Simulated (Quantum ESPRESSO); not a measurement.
# Grüneisen parameters and expansion of BeSe (F-43m), part 2 of 8

Which modes of BeSe drive its thermal expansion?

Measurements to reproduce:
- bulk modulus 92 GPa near room temperature (given in “High-Throughput Prediction of Finite-Temperature Properties using the Quasi-Harmonic Approximation”, 2016, arXiv:1603.06924)

Quantum ESPRESSO 7.5; DFT LDA, scalar-relativistic, plane waves, GBRV ultrasoft pseudopotentials.

So far. Step 2 (A first coarse run): The start is under 0.81 GPa at this level and looks like an insulator or semiconductor on this mesh.

The database entry behind the starting cell differs from later determinations by our own check (about 1.3 % short), so it need not match the best structure at ambient conditions.

## Step 3: Relaxation

Phonons are second derivatives about a minimum, so cell and atoms are relaxed first, inside the symmetry of the start.

File relax.in:

```
&CONTROL
  calculation   = 'vc-relax'
  prefix        = 'x'
  outdir        = './tmp'
  pseudo_dir    = './pseudo'
  tprnfor       = .true.
  tstress       = .true.
  forc_conv_thr = 2.0d-05
  etot_conv_thr = 1.0d-07
  nstep         = 40
/
&SYSTEM
  ibrav       = 0
  nat         = 2
  ntyp        = 2
  ecutwfc     = 45.0
  ecutrho     = 270.0
  occupations = 'fixed'
  nbnd        = 7
/
&ELECTRONS
  conv_thr         = 1.0d-11
  mixing_beta      = 0.7
  electron_maxstep = 100
/
&IONS
/
&CELL
  press_conv_thr = 0.1
/
ATOMIC_SPECIES
 Be      9.0122  Be.upf
 Se     78.9710  Se.upf
CELL_PARAMETERS angstrom
     0.000000000    2.535000000    2.535000000
     2.535000000    0.000000000    2.535000000
     2.535000000    2.535000000    0.000000000
ATOMIC_POSITIONS crystal
 Be     0.000000000   0.000000000   0.000000000
 Se     0.250000000   0.250000000   0.250000000
K_POINTS automatic
 10 10 10 0 0 0
```

Command:

```bash
$ OMP_NUM_THREADS=1 mpirun -n 8 pw.x -nk 8 -in relax.in > relax.out
```

What it wrote:

```text
[banner, memory and clock lines left out]
Program PWSCF v.7.5

     Message from routine setup:
     using ibrav=0 with symmetry is DISCOURAGED, use correct ibrav instead

     G-vector sticks info

     bravais-lattice index     =            0
     lattice parameter (alat)  =       6.7747  a.u.
     unit-cell volume          =     219.8672 (a.u.)^3
     number of atoms/cell      =            2
     number of atomic types    =            2
     number of electrons       =        10.00
     number of Kohn-Sham states=            7
     kinetic-energy cutoff     =      45.0000  Ry
     charge density cutoff     =     270.0000  Ry
     scf convergence threshold =      1.0E-11
     mixing beta               =       0.7000
     number of iterations used =            8  plain     mixing
     energy convergence thresh.=      1.0E-07
     force convergence thresh. =      2.0E-05
     press convergence thresh. =      1.0E-01
     Exchange-correlation= SLA  PZ   NOGX NOGC
                           (   1   1   0   0   0   0   0)
     nstep                     =           40

     celldm(1)=   6.774727  celldm(2)=   0.000000  celldm(3)=   0.000000
     celldm(4)=   0.000000  celldm(5)=   0.000000  celldm(6)=   0.000000

     crystal axes: (cart. coord. in units of alat)
               a(1) = (   0.000000   0.707107   0.707107 )
               a(2) = (   0.707107   0.000000   0.707107 )
               a(3) = (   0.707107   0.707107   0.000000 )

     reciprocal axes: (cart. coord. in units 2 pi/alat)
               b(1) = ( -0.707107  0.707107  0.707107 )
               b(2) = (  0.707107 -0.707107  0.707107 )
               b(3) = (  0.707107  0.707107 -0.707107 )

     PseudoPot. # 1 for Be read from file:
     ./pseudo/Be.upf
     Pseudo is Ultrasoft, Zval =  4.0
     Using radial grid of  769 points,  6 beta functions with:
                l(1) =   0
                l(2) =   0
                l(3) =   0
                l(4) =   1
                l(5) =   1
                l(6) =   2
     Q(r) pseudized with 10 coefficients,  rinner =    1.000   1.000   1.000
                                                       1.000   1.000

     PseudoPot. # 2 for Se read from file:
     ./pseudo/Se.upf
     Pseudo is Ultrasoft + core correction, Zval =  6.0
     Using radial grid of  877 points,  6 beta functions with:
                l(1) =   0
                l(2) =   0
                l(3) =   1
                l(4) =   1
                l(5) =   2
                l(6) =   2
     Q(r) pseudized with  8 coefficients,  rinner =    1.300   1.300   1.300
                                                       1.300   1.300

     atomic species   valence    mass     pseudopotential
     Be                4.00     9.01220     Be( 1.00)
     Se                6.00    78.97100     Se( 1.00)

     24 Sym. Ops. (no inversion) found

   Cartesian axes

     site n.     atom                  positions (alat units)
         1        Be     tau(   1) = (   0.0000000   0.0000000   0.0000000  )
         2        Se     tau(   2) = (   0.3535534   0.3535534   0.3535534  )

     number of k points=    47
                       cart. coord. in units 2pi/alat
        k(    1) = (   0.0000000   0.0000000   0.0000000), wk =   0.0020000
        k(    2) = (   0.0707107   0.0707107  -0.0707107), wk =   0.0160000
        k(    3) = (   0.1414214   0.1414214  -0.1414214), wk =   0.0160000
        k(    4) = (   0.2121320   0.2121320  -0.2121320), wk =   0.0160000
        k(    5) = (   0.2828427   0.2828427  -0.2828427), wk =   0.0160000
        k(    6) = (  -0.3535534  -0.3535534   0.3535534), wk =   0.0080000
        k(    7) = (   0.1414214  -0.0000000   0.0000000), wk =   0.0120000
        k(    8) = (   0.2121320   0.0707107  -0.0707107), wk =   0.0480000
        k(    9) = (   0.2828427   0.1414214  -0.1414214), wk =   0.0480000
        k(   10) = (   0.3535534   0.2121320  -0.2121320), wk =   0.0480000
        k(   11) = (  -0.2828427  -0.4242641   0.4242641), wk =   0.0480000
        k(   12) = (  -0.2121320  -0.3535534   0.3535534), wk =   0.0480000
        k(   13) = (  -0.1414214  -0.2828427   0.2828427), wk =   0.0480000
        k(   14) = (  -0.0707107  -0.2121320   0.2121320), wk =   0.0480000
        k(   15) = (   0.0000000  -0.1414214   0.1414214), wk =   0.0240000
        k(   16) = (   0.2828427  -0.0000000   0.0000000), wk =   0.0120000
[...]
Dense  grid:    16457 G-vectors     FFT dimensions: (  36,  36,  36)

     Smooth grid:     8873 G-vectors     FFT dimensions: (  30,  30,  30)

     Initial potential from superposition of free atoms

     starting charge       9.9998, renormalised to      10.0000
     Starting wfcs are    9 randomized atomic wfcs

     per-process dynamical memory:    21.5 Mb

     Self-consistent Calculation

     iteration #  1     ecut=    45.00 Ry     beta= 0.70
     Davidson diagonalization with overlap
     ethr =  1.00E-02,  avg # of iterations =  2.9

     Threshold (ethr) on eigenvalues was too large:
     Diagonalizing with lowered threshold

     Davidson diagonalization with overlap
     ethr =  3.50E-04,  avg # of iterations =  2.0

     total energy              =     -71.30022599 Ry
     estimated scf accuracy    <       0.03670726 Ry

     iteration #  2     ecut=    45.00 Ry     beta= 0.70
     Davidson diagonalization with overlap
     ethr =  3.67E-04,  avg # of iterations =  1.3

     total energy              =     -71.30256476 Ry
     estimated scf accuracy    <       0.00093248 Ry

     iteration #  3     ecut=    45.00 Ry     beta= 0.70
     Davidson diagonalization with overlap
     ethr =  9.32E-06,  avg # of iterations =  5.7

     total energy              =     -71.30274231 Ry
     estimated scf accuracy    <       0.00003935 Ry

     iteration #  4     ecut=    45.00 Ry     beta= 0.70
     Davidson diagonalization with overlap
     ethr =  3.94E-07,  avg # of iterations =  5.4

     total energy              =     -71.30276809 Ry
     estimated scf accuracy    <       0.00000320 Ry

     iteration #  5     ecut=    45.00 Ry     beta= 0.70
     Davidson diagonalization with overlap
     ethr =  3.20E-08,  avg # of iterations =  4.7

     total energy              =     -71.30277105 Ry
     estimated scf accuracy    <       0.00000003 Ry

     iteration #  6     ecut=    45.00 Ry     beta= 0.70
     Davidson diagonalization with overlap
     ethr =  3.31E-10,  avg # of iterations =  8.4

     total energy              =     -71.30277120 Ry
     estimated scf accuracy    <          3.2E-09 Ry

     iteration #  7     ecut=    45.00 Ry     beta= 0.70
[...]
1.000   1.000

     PseudoPot. # 2 for Se read from file:
     ./pseudo/Se.upf
     Pseudo is Ultrasoft + core correction, Zval =  6.0
     Using radial grid of  877 points,  6 beta functions with:
                l(1) =   0
                l(2) =   0
                l(3) =   1
                l(4) =   1
                l(5) =   2
                l(6) =   2
     Q(r) pseudized with  8 coefficients,  rinner =    1.300   1.300   1.300
                                                       1.300   1.300

     atomic species   valence    mass     pseudopotential
     Be                4.00     9.01220     Be( 1.00)
     Se                6.00    78.97100     Se( 1.00)

     24 Sym. Ops. (no inversion) found

   Cartesian axes

     site n.     atom                  positions (alat units)
         1        Be     tau(   1) = (   0.0000000  -0.0000000  -0.0000000  )
         2        Se     tau(   2) = (   0.3545641   0.3545641   0.3545641  )

     number of k points=    47
                       cart. coord. in units 2pi/alat
[...]
k(   40) = (   0.0000000  -0.2820365   0.4230547), wk =   0.0480000
        k(   41) = (  -0.1410182  -0.5640730   0.7050912), wk =   0.0480000
        k(   42) = (  -0.0705091  -0.4935639   0.6345821), wk =   0.0960000
        k(   43) = (  -0.0000000  -0.4230547   0.5640730), wk =   0.0480000
        k(   44) = (  -0.7050912   0.1410182   0.0000000), wk =   0.0240000
        k(   45) = (  -0.1410182  -0.4230547   0.7050912), wk =   0.0480000
        k(   46) = (  -0.0705091  -0.3525456   0.6345821), wk =   0.0480000
        k(   47) = (  -0.7050912   0.2820365   0.0000000), wk =   0.0240000

     Dense  grid:    16529 G-vectors     FFT dimensions: (  36,  36,  36)

     Smooth grid:     9185 G-vectors     FFT dimensions: (  30,  30,  30)

     Initial potential from superposition of free atoms

     starting charge       9.9998, renormalised to      10.0000
     Starting wfcs are    9 randomized atomic wfcs

     per-process dynamical memory:    29.1 Mb

     Self-consistent Calculation

[...]
total energy              =     -71.30281332 Ry
[...]
iteration #  4     ecut=    45.00 Ry     beta= 0.70
     Davidson diagonalization with overlap
     ethr =  5.29E-07,  avg # of iterations =  2.1

     total energy              =     -71.30282279 Ry
     estimated scf accuracy    <       0.00000363 Ry

     iteration #  5     ecut=    45.00 Ry     beta= 0.70
     Davidson diagonalization with overlap
     ethr =  3.63E-08,  avg # of iterations =  2.9

     total energy              =     -71.30282388 Ry
     estimated scf accuracy    <       0.00000013 Ry

     iteration #  6     ecut=    45.00 Ry     beta= 0.70
     Davidson diagonalization with overlap
     ethr =  1.26E-09,  avg # of iterations =  6.4

     total energy              =     -71.30282417 Ry
     estimated scf accuracy    <       0.00000003 Ry

     iteration #  7     ecut=    45.00 Ry     beta= 0.70
     Davidson diagonalization with overlap
     ethr =  2.61E-10,  avg # of iterations =  3.0

     total energy              =     -71.30282418 Ry
     estimated scf accuracy    <          1.1E-09 Ry

     iteration #  8     ecut=    45.00 Ry     beta= 0.70
     Davidson diagonalization with overlap
     ethr =  1.06E-11,  avg # of iterations =  5.3

     total energy              =     -71.30282418 Ry
     estimated scf accuracy    <          5.6E-12 Ry

     iteration #  9     ecut=    45.00 Ry     beta= 0.70
     Davidson diagonalization with overlap
     ethr =  1.00E-13,  avg # of iterations =  9.3

     total energy              =     -71.30282418 Ry
     estimated scf accuracy    <          2.3E-12 Ry

     iteration # 10     ecut=    45.00 Ry     beta= 0.70
     Davidson diagonalization with overlap
     ethr =  1.00E-13,  avg # of iterations =  1.8

     total energy              =     -71.30282418 Ry
     estimated scf accuracy    <          3.7E-13 Ry

     iteration # 11     ecut=    45.00 Ry     beta= 0.70
     Davidson diagonalization with overlap
     ethr =  1.00E-13,  avg # of iterations =  1.0

     End of self-consistent calculation

          k = 0.0000 0.0000 0.0000 (  1139 PWs)   bands (ev):

[...]
k = 0.2820 0.1410-0.1410 (  1129 PWs)   bands (ev):

[...]
k = 0.3525 0.2115-0.2115 (  1132 PWs)   bands (ev):

[...]
k = 0.0000-0.1410 0.1410 (  1141 PWs)   bands (ev):

[...]
k = 0.2820 0.0000-0.0000 (  1134 PWs)   bands (ev):

[...]
k = 0.3525 0.0705-0.0705 (  1129 PWs)   bands (ev):

[...]
k = 0.4231 0.1410-0.1410 (  1121 PWs)   bands (ev):

[...]
k = 0.0000-0.2820 0.2820 (  1131 PWs)   bands (ev):

[...]
k = 0.4231-0.0000 0.0000 (  1118 PWs)   bands (ev):

[...]
k = 0.4936 0.0705-0.0705 (  1125 PWs)   bands (ev):

[...]
k = 0.5641 0.0000-0.0000 (  1126 PWs)   bands (ev):

[...]
k = 0.0000-0.5641 0.5641 (  1140 PWs)   bands (ev):

[...]
k = 0.2820 0.1410 0.0000 (  1132 PWs)   bands (ev):

[...]
k = 0.3525 0.2115-0.0705 (  1128 PWs)   bands (ev):

[...]
k = 0.4231 0.1410 0.0000 (  1134 PWs)   bands (ev):

[...]
k =-0.2115-0.4936 0.6346 (  1129 PWs)   bands (ev):

[...]
k =-0.1410-0.4231 0.5641 (  1133 PWs)   bands (ev):

[...]
k =-0.0705-0.3525 0.4936 (  1134 PWs)   bands (ev):

[...]
k = 0.0000-0.2820 0.4231 (  1126 PWs)   bands (ev):

   -92.2805  -7.0766   0.9689   2.3516   4.0079  11.2179  11.5190

          k =-0.1410-0.5641 0.7051 (  1124 PWs)   bands (ev):

   -92.2805  -6.7800   0.7891   2.6157   2.8550   9.0589  10.6598

          k =-0.0705-0.4936 0.6346 (  1131 PWs)   bands (ev):

   -92.2805  -6.6007   0.7088   1.8685   2.7868   9.6073  11.6359

          k =-0.0000-0.4231 0.5641 (  1142 PWs)   bands (ev):

   -92.2805  -6.6063   0.9223   1.2831   3.0748  10.1138  13.3068

          k =-0.7051 0.1410 0.0000 (  1136 PWs)   bands (ev):

   -92.2805  -6.5548   0.5046   2.4558   2.5232   8.8224  10.4323

          k =-0.1410-0.4231 0.7051 (  1123 PWs)   bands (ev):

   -92.2805  -6.6898   0.8089   1.8829   2.8373  11.0051  12.0108

          k =-0.0705-0.3525 0.6346 (  1130 PWs)   bands (ev):

   -92.2805  -6.5852   0.8659   1.5985   2.5800  11.4189  12.0726

          k =-0.7051 0.2820 0.0000 (  1134 PWs)   bands (ev):

   -92.2805  -6.5321   0.9244   1.7688   2.1529  10.8045  12.1357

     highest occupied, lowest unoccupied level (ev):     5.5967    7.9885

!    total energy              =     -71.30282418 Ry
     estimated scf accuracy    <          9.5E-15 Ry

     The total energy is the sum of the following terms:
     one-electron contribution =     -15.95360073 Ry
     hartree contribution      =       7.66107746 Ry
     xc contribution           =     -34.19086599 Ry
     ewald contribution        =     -28.81943492 Ry

     convergence has been achieved in  11 iterations

     Forces acting on atoms (cartesian axes, Ry/au):

     atom    1 type  1   force =    -0.00000000    0.00000000    0.00000000
     atom    2 type  2   force =     0.00000000   -0.00000000   -0.00000000

     Total force =     0.000000     Total SCF correction =     0.000000

     Computing stress (Cartesian axis) and pressure

          total   stress  (Ry/bohr**3)                   (kbar)     P=        0.04
   0.00000027   0.00000000   0.00000000            0.04        0.00        0.00
   0.00000000   0.00000027   0.00000000            0.00        0.04        0.00
   0.00000000   0.00000000   0.00000027            0.00        0.00        0.04

     XML data file, charge density, pseudopotentials, collected wavefunctions
```

Elapsed: 8.2 s, on 8 MPI ranks of Intel Xeon at 2.70GHz, shared host.

Step by step:

```
step  energy less that of the first step (eV)  largest force (eV/Å)  volume (Å³)
   1                                   0.0000                0.0000        32.58
   2                                  -0.0004                0.0000        32.70
   3                                  -0.0006                0.0000        32.84
   4                                  -0.0007                0.0000        32.86
   5                                  -0.0007                0.0000        32.86
   6                                  -0.0007                0.0000        32.86
```

```
conventional cell, symmetrised  before  after  change
                         a (Å)   5.070  5.084  +0.3 %
                         b (Å)   5.070  5.084  +0.3 %
                         c (Å)   5.070  5.084  +0.3 %
              volume (Å³/atom)   16.29  16.43  +0.9 %
```

The relaxed structure:

```xyz
2
Lattice="0.0000 2.5422 2.5422 2.5422 0.0000 2.5422 2.5422 2.5422 0.0000" Properties=species:S:1:pos:R:3 pbc="T T T"
Be    0.0000    0.0000    0.0000
Se    1.2711    1.2711    1.2711
```

Numbers from this step:

- volume per atom: 16.43 Å³
- pressure: 0.004 GPa
- gap on the k-mesh: 2.392 eV

After the last step pw.x solved the final cell once more on a basis chosen for it, which moves the energy without moving the atoms.

(Part 2 of 8 ends here.)

[Logs are printed without paths, hosts, clocks, repeated set-up lines and the standing remarks that a program may print on its own settings, such as how far it seeks lower states.]

[Hosts, paths, dates, database ids (printed as entryN), source tags and the programs' standing remarks are cut or masked in the printed files.]

[A step with changed settings may run another functional than the one named; its input shows which.]

[Of the runs on displaced cells, only some may be shown.]
